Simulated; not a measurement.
# SrHfO3 (Pm-3m): Grüneisen parameters, part 2 of 2

Does SrHfO3 (Pm-3m) expand much on heating, by its phonons?

DFT PBEsol, scalar-relativistic, plane waves, PAW; PAW set soft_1.

So far, highest frequency on the path or at a solved wavevector (cm⁻¹): step 2 (response at finite wavevector) 866.

**4. Phonons at the other volume, volume ratio 0.97**

The phonons are repeated at this volume on the same k and q meshes.

Contents of input.yaml:

```yaml
crystal:
  lattice:
    - [4.0647638342, 0.0, 0.0]
    - [0.0, 4.0647638342, 0.0]
    - [0.0, 0.0, 4.0647638342]
  atoms:
    - { symbol: Sr, position: [0.5, 0.5, 0.5] }
    - { symbol: Hf, position: [0.0, 0.0, 0.0] }
    - { symbol: O, position: [0.5, 0.0, 0.0] }
    - { symbol: O, position: [0.0, 0.5, 0.0] }
    - { symbol: O, position: [0.0, 0.0, 0.5] }
kpoints:
  mp_grid: { grid: [8, 8, 8] }
hamiltonian:
  xc: pbesol
  pseudopotentials: { kind: paw, paw: { folder: soft_1 }, xc_functional: pbe }
scf:
  occupations: { method: fixed }
output:
  eigenvalues: true
phonons:
  method: dfpt
  dielectric: true
  rigid_motions: translations
  qmesh: [4, 4, 4]
  temperatures: { t_max: 1000, t_step: 50 }
  qpath:
    path:
      - [[0.0, 0.0, 0.0], [0.0, 0.5, 0.0], [0.5, 0.5, 0.0], [0.0, 0.0, 0.0], [0.5, 0.5, 0.5], [0.0, 0.5, 0.0]]
      - [[0.5, 0.5, 0.5], [0.5, 0.5, 0.0]]
    npoints: 10
```

Run with:

```
> dft run input.yaml --threads 4 --pin off --max-ram 10240MiB --backend cpu --events-out ev --progress --plain --runs-dir out
```

Numbers of over 12 decimals in the logs are rounded to 6 here.

What it wrote:

```text
[...]
Crystal: 5 atoms, lattice volume = 67.159 Å³
Basis set: ecut = 420 eV, 1357 PW (Γ), exchange–correlation on 60×60×60 points (8 copies of the dense FFT grid, shifted against one another)
Bands: 33, of which v1, the nominal top of the filled ones, is band 27 counted from 1 (26 counted from 0)
Symmetry: 48 space group operations
k-points: 170 of 512 (irreducible under 2 space group operations, time reversal used)
[...]
SCF iter   1: F=—  HF=-20783.955907 eV  |F-HF|=—  |Δ(HF+E_count)|=         —  Δρ=9.09e-2  dr2=4.54e0  ethr=3.10e-3  ⟨swp⟩=5.1  Hψ=21216  notcnv=0  defer=513
[...]
SCF iter  11: F=-20782.745300 eV  HF=-20782.745300 eV  |F-HF|=3.64e-12  |Δ(HF+E_count)|=  3.57e-10  Δρ=1.89e-7  dr2=1.34e-11  ethr=1.00e-12  ⟨swp⟩=16.7  Hψ=44185  notcnv=0
SCF 1 converged in 11 iterations: F = -20782.745300 eV  dr2 = 1.34e-11
[...]
DFPT response loops at Γ: preconditioner auto → none (the input reference at scf.mixing.eps_inf says where Resta's filter doesn't serve); β = 0.50; Broyden in place of MSR1
NSCF: frozen V_eff on 35 k-points
[...]
SCF converged after 11 iterations
Free energy (F): -20782.745300 eV
[...]
Internal energy: -20782.745300 eV  (E = F + TS)
E sigma→0 (E₀):  -20782.745300 eV
Fermi energy:    10.775872 eV
[...]
--- Band table (eV; the first three rows and the last of 170) ---
  k-point 0: bands = [... 23 lower, 9.7565, 10.6583, 10.6583, 10.6583, 14.5504, 14.5504, 14.5504, 15.5672, ... 2 higher]
  k-point 1: bands = [... 23 lower, 9.6366, 10.1177, 10.6041, 10.6041, 14.6221, 14.9580, 14.9580, 15.9087, ... 2 higher]
  k-point 2: bands = [... 23 lower, 9.2102, 9.3732, 10.5232, 10.5232, 14.8150, 15.9284, 15.9284, 16.5044, ... 2 higher]
  k-point 169: bands = [... 23 lower, 7.1518, 10.7759, 10.7759, 10.7759, 17.0927, 17.0927, 17.0927, 19.3178, ... 2 higher]
--- Phonons (Γ-DFPT): 4 representative perturbations + reference, on 170 of 512 k-points (Σ response iterations 14) ---
  k mesh reduced under 2 symmetry operations, with k and −k counted as one. Each operation leaves every solved perturbation unchanged. A smaller set is not considered because the run solves the response to a homogeneous field
  ASR residual: 7.368e-5 → 0.000e0 eV/Å²; symmetrization residual: 1.232e-5 eV/Å²
  ASR residual per site (eV/Å²): 7.37e-5 2.84e-5 6.13e-5 6.13e-5 6.13e-5
[...]
ε∞ (high-frequency dielectric tensor):
        4.476055     0.000000     0.000000
       -0.000000     4.476055     0.000000
        0.000000     0.000000     4.476055
  softest optical mode at Γ: -49.48 cm⁻¹; the repairs (sum rule, projections) moved no ω² at Γ by more than (2.05 cm⁻¹)²
  Born effective charges Z* (e; rows j = field, columns β = displacement):
    site 0:
         2.59378    0.00000    0.00000
         0.00000    2.59378    0.00000
         0.00000    0.00000    2.59378
    site 1:
         5.78016    0.00000   -0.00000
        -0.00000    5.78016    0.00000
         0.00000    0.00000    5.78016
    site 2:
        -4.63862   -0.00000   -0.00000
         0.00000   -1.86766    0.00000
         0.00000   -0.00000   -1.86766
    site 3:
        -1.86766   -0.00000   -0.00000
        -0.00000   -4.63862   -0.00000
         0.00000   -0.00000   -1.86766
    site 4:
        -1.86766    0.00000   -0.00000
        -0.00000   -1.86766    0.00000
         0.00000   -0.00000   -4.63862
  Z* charge neutrality: 5.031e-5 e pre-enforcement
  k-mesh period / interband length: 32.5 Å / 1.56 Å = 20.78 at k = (0.0000, 0.0000, 0.0000), direct gap 3.892 eV — 14 or more, which is no proof of convergence
  optical modes at Γ without the LO–TO term, one row a degenerate level:
      ω (cm⁻¹)  modes    IR ((D/Å)²/amu)
        -49.48      3            42.2616
         98.62      3             0.0000
        175.37      3            29.3261
        630.22      3            69.9447
  optical modes at Γ + LO–TO along q̂ = [1.0000, 0.0000, 0.0000]:
      ω (cm⁻¹)  modes    IR ((D/Å)²/amu)
        -49.48      2            28.1744
         98.62      3             0.0000
        121.76      1             0.2313
        175.37      2            19.5507
        346.13      1             8.0156
        630.22      2            46.6298
        790.93      1            38.9306
  optical modes at Γ + LO–TO along q̂ = [0.0000, 1.0000, 0.0000]:
      ω (cm⁻¹)  modes    IR ((D/Å)²/amu)
        -49.48      2            28.1744
         98.62      3             0.0000
        121.76      1             0.2313
        175.37      2            19.5507
        346.13      1             8.0156
        630.22      2            46.6298
        790.93      1            38.9306
  optical modes at Γ + LO–TO along q̂ = [0.0000, 0.0000, 1.0000]:
      ω (cm⁻¹)  modes    IR ((D/Å)²/amu)
        -49.48      2            28.1744
         98.62      3             0.0000
        121.76      1             0.2313
        175.37      2            19.5507
        346.13      1             8.0156
        630.22      2            46.6298
        790.93      1            38.9306
--- Phonons (arbitrary-q DFPT): 10 irreducible q on the 4×4×4 mesh ---
[...]
interpolated dispersion: 63 rows × 15 modes
[...]
```

It took 18 min on 4 threads of Arm Neoverse V1, shared host; peak memory 2.8 GiB; 70 min of CPU time.

Numbers from this step:

```yaml
gap_on_the_k_mesh: 3.775 eV
sum_rule_residual_before_enforcement: 7.37e-5 eV/Å²
miss_of_the_charge_sum_rule: 5.03e-5 e
lowest_frequency_on_the_path: -191.5 cm⁻¹
highest_frequency_on_the_path_or_at_a_solved_wavevector: 906.3 cm⁻¹
highest_optical_mode_at_the_zone_centre_no_lo_to_term: 630.2 cm⁻¹
lowest_optical_zone_centre_mode: -49.48 cm⁻¹
mean_high_frequency_dielectric_constant: 4.476
largest_born_charge_third_of_the_trace: 5.780 e
top_of_the_zone_centre_spectrum_with_the_field: 790.9 cm⁻¹
lowest_mode_on_the_q_mesh_acoustic_modes_at_gamma_apart: -191.6 cm⁻¹
```

Frequencies (cm⁻¹) solved at each irreducible wavevector; negative means imaginary. Frequencies by wavevector, by row:

| q in reciprocal lattice units | star | mode 1 | mode 2 | mode 3 | mode 4 | mode 13 | mode 14 | mode 15 |
| --- | --- | --- | --- | --- | --- | --- | --- | --- |
| 0 0 0 | 1 | -49.5 | -49.5 | -49.5 | 0 | 630.2 | 630.2 | 630.2 |
| 0 0 0.25 | 6 | 29.9 | 29.9 | 50.4 | 50.4 | 627.1 | 627.1 | 817.8 |
| 0 0 -0.5 | 3 | 59.6 | 59.6 | 63.2 | 63.2 | 623.7 | 623.7 | 838.9 |
| 0 0.25 0.25 | 12 | -78 | 25.1 | 51 | 90.5 | 624 | 669.2 | 838.8 |
| 0 0.25 -0.5 | 12 | -107.1 | 51.3 | 66.2 | 66.8 | 620.7 | 676.5 | 858.7 |
| 0 -0.5 -0.5 | 3 | -179.1 | 19.9 | 19.9 | 73 | 617.5 | 695.8 | 878.8 |
| 0.25 0.25 0.25 | 8 | -99.7 | -52.8 | -52.8 | 68.2 | 665.4 | 665.4 | 857.4 |
| 0.25 0.25 -0.5 | 12 | -129.3 | -83.2 | -58.8 | 69.8 | 661.5 | 678.4 | 875.4 |
| 0.25 -0.5 -0.5 | 6 | -185.4 | -112 | -112 | 77.2 | 664.4 | 691.2 | 892.2 |
| -0.5 -0.5 -0.5 | 1 | -191.6 | -191.6 | -191.6 | 81 | 686.6 | 686.6 | 906.3 |

The highest optical mode at the zone centre (no LO-TO term) is 630.2 cm⁻¹, +42.5 cm⁻¹ against the base run.

**5. Relaxing at another volume, volume ratio 1.03**

The volume is scaled by 1.03 and held; symmetry leaves nothing to relax, so this is a single point. The modes can then be followed against volume.

input.yaml, the sections that differ from step 4:

```yaml
crystal:
  lattice:
    - [4.1469024054, 0.0, 0.0]
    - [0.0, 4.1469024054, 0.0]
    - [0.0, 0.0, 4.1469024054]
  atoms:
    - { symbol: Sr, position: [0.5, 0.5, 0.5] }
    - { symbol: Hf, position: [0.0, 0.0, 0.0] }
    - { symbol: O, position: [0.5, 0.0, 0.0] }
    - { symbol: O, position: [0.0, 0.5, 0.0] }
    - { symbol: O, position: [0.0, 0.0, 0.5] }
output:
  forces: true
  stress: true
  eigenvalues: true
# kpoints, hamiltonian, scf: as in step 4
# phonons: removed
```

What it wrote:

```text
[...]
Crystal: 5 atoms, lattice volume = 71.313 Å³
Basis set: ecut = 420 eV, 1365 PW (Γ), exchange–correlation on 60×60×60 points (8 copies of the dense FFT grid, shifted against one another)
Bands: 33, of which v1, the nominal top of the filled ones, is band 27 counted from 1 (26 counted from 0)
Symmetry: 48 space group operations
[...]
k-points: 35 of 512
[...]
k-point 0: bands = [... 23 lower, 8.9956, 9.7146, 9.7146, 9.7146, 13.6110, 13.6110, 13.6110, 14.2929, ... 2 higher]
  k-point 1: bands = [... 23 lower, 8.8880, 9.2227, 9.6600, 9.6600, 13.6758, 13.9835, 13.9835, 14.6374, ... 2 higher]
  k-point 2: bands = [... 23 lower, 8.4801, 8.6503, 9.5784, 9.5784, 13.8488, 14.8709, 14.8709, 15.3769, ... 2 higher]
  k-point 34: bands = [... 23 lower, 6.4971, 9.9402, 9.9402, 9.9402, 16.0372, 16.0372, 16.0372, 17.9309, ... 2 higher]
[key lines of the parts left out:]
SCF converged after 10 iterations
Free energy (F): -20782.748890 eV
Fermi energy:    9.940167 eV
P = ⅓ Tr σ = -4.7393 GPa (-47.393 kbar)
```

The job ended after 1.7 s (4 threads; peak memory 0.41 GiB).

This step gave:

```yaml
pressure: -4.739 GPa
gap_on_the_k_mesh: 3.671 eV
volume_per_atom: 14.26 Å³
direct_gap_on_mesh: 3.896 eV
```

At this level the gap is 3.67 eV on the k-mesh of the self-consistent run, which can miss the band edges.

**6. Phonons at the other volume, volume ratio 1.03**

The phonons are repeated at this volume on the same k and q meshes.

Changes to input.yaml since step 5:

```diff
@@ -19,4 +19,13 @@
 output:
-  forces: true
-  stress: true
   eigenvalues: true
+phonons:
+  method: dfpt
+  dielectric: true
+  rigid_motions: translations
+  qmesh: [4, 4, 4]
+  temperatures: { t_max: 1000, t_step: 50 }
+  qpath:
+    path:
+      - [[0.0, 0.0, 0.0], [0.0, 0.5, 0.0], [0.5, 0.5, 0.0], [0.0, 0.0, 0.0], [0.5, 0.5, 0.5], [0.0, 0.5, 0.0]]
+      - [[0.5, 0.5, 0.5], [0.5, 0.5, 0.0]]
+    npoints: 10
```

What it wrote:

```text
[...]
Crystal: 5 atoms, lattice volume = 71.313 Å³
Basis set: ecut = 420 eV, 1365 PW (Γ), exchange–correlation on 60×60×60 points (8 copies of the dense FFT grid, shifted against one another)
Bands: 33, of which v1, the nominal top of the filled ones, is band 27 counted from 1 (26 counted from 0)
Symmetry: 48 space group operations
k-points: 170 of 512 (irreducible under 2 space group operations, time reversal used)
[...]
ω (cm⁻¹)  modes    IR ((D/Å)²/amu)
[...]
optical modes at Γ + LO–TO along q̂ = [0.0000, 0.0000, 1.0000]:
      ω (cm⁻¹)  modes    IR ((D/Å)²/amu)
[...]
179.68      2            28.3399
        349.10      1             6.9707
        547.69      2            39.7625
        714.30      1            39.8490
--- Phonons (arbitrary-q DFPT): 10 irreducible q on the 4×4×4 mesh ---
[...]
interpolated dispersion: 63 rows × 15 modes
[...]
[key lines of the parts left out:]
SCF converged after 11 iterations
Free energy (F): -20782.748890 eV
Fermi energy:    9.940153 eV
```

Run time: 19 min. Hardware: 4 threads; peak memory 2.9 GiB.

Numbers from this step:

```
sum-rule residual before enforcement                    : 1.19e-4 eV/Å²
miss of the charge sum rule                             : 5.05e-5 e
lowest frequency on the path                            : -160.8 cm⁻¹
highest frequency on the path or at a solved wavevector : 828.1 cm⁻¹
highest optical mode at the zone centre (no LO-TO term) : 547.7 cm⁻¹
lowest optical zone-centre mode                         : -67.91 cm⁻¹
mean high-frequency dielectric constant                 : 4.471
largest Born charge (third of the trace)                : 5.758 e
top of the zone-centre spectrum with the field          : 714.3 cm⁻¹
lowest mode on the q mesh (acoustic modes at Γ apart)   : -160.8 cm⁻¹
```

The highest optical mode at the zone centre (no LO-TO term) is 547.7 cm⁻¹, -40.0 cm⁻¹ against the base run.

**7. Grüneisen parameters**

The Grüneisen parameter of a mode is minus the logarithmic change of its frequency with volume, −d ln ω / d ln V; weighted by heat capacity it gives the expansion.

This step gave:

* bulk modulus: 171.6 GPa

Phonon branches along the path, in cm⁻¹:

```csv
point,branch 1,branch 2,branch 3,branch 4,branch 12,branch 13,branch 14,branch 15
Γ,-59,-59,0,0,348,588,588,752
halfway,-14,-14,52,52,361,584,584,778
X,46,46,65,65,372,580,580,798
halfway,-86,43,56,62,379,576,631,818
M,-164,-19,-19,64,387,572,650,838
halfway,-61,39,39,85,370,580,624,799
Γ,-59,-59,0,0,348,588,588,752
halfway,-70,-39,-39,66,371,620,620,817
R,-176,-176,-176,68,366,640,640,866
halfway,-108,-68,-18,58,375,616,633,835
X,46,46,65,65,372,580,580,798
jump to R,-176,-176,-176,68,366,640,640,866
halfway,-170,-93,-93,67,376,619,645,852
M,-164,-19,-19,64,387,572,650,838
```

The same for volume x 0.97:

```csv
point,branch 1,branch 2,branch 3,branch 4,branch 12,branch 13,branch 14,branch 15
Γ,-50,-50,0,0,346,630,630,791
X,60,60,63,63,371,624,624,839
M,-179,20,20,73,391,618,696,879
Γ,-50,-50,0,0,346,630,630,791
R,-192,-192,-192,81,368,687,687,906
X,60,60,63,63,371,624,624,839
R,-192,-192,-192,81,368,687,687,906
M,-179,20,20,73,391,618,696,879
```

The same for volume x 1.03:

| point | branch 1 | branch 2 | branch 3 | branch 4 | branch 12 | branch 13 | branch 14 | branch 15 |
| --- | --- | --- | --- | --- | --- | --- | --- | --- |
| Γ | -68 | -68 | 0 | 0 | 349 | 548 | 548 | 714 |
| X | 30 | 30 | 65 | 65 | 373 | 538 | 538 | 760 |
| M | -149 | -34 | -34 | 55 | 382 | 528 | 606 | 800 |
| Γ | -68 | -68 | 0 | 0 | 349 | 548 | 548 | 714 |
| R | -161 | -161 | -161 | 55 | 363 | 596 | 596 | 828 |
| X | 30 | 30 | 65 | 65 | 373 | 538 | 538 | 760 |
| R | -161 | -161 | -161 | 55 | 363 | 596 | 596 | 828 |
| M | -149 | -34 | -34 | 55 | 382 | 528 | 606 | 800 |

**8. Outcome**

* bulk modulus: 172 GPa
* gap deformation potential: -1.73 eV

No expansion is given, because modes are imaginary at one volume or more. Without the field, the highest optical mode at Γ goes from 630 to 548 cm⁻¹ as the cell grows, a Grüneisen parameter of 2.34. Branches are matched by rank, so values near crossings are rough. Spin-orbit coupling is left out, which can matter for the heavy elements here. The PAW files were made for PBE and serve the other functionals too.

[Logs are printed without paths, hosts, clocks, repeated set-up lines and the standing remarks that a program may print on its own settings, such as how far it seeks lower states.]

[Hosts, paths, dates, database ids (printed as entryN), source tags and the programs' standing remarks are cut or masked in the printed files.]
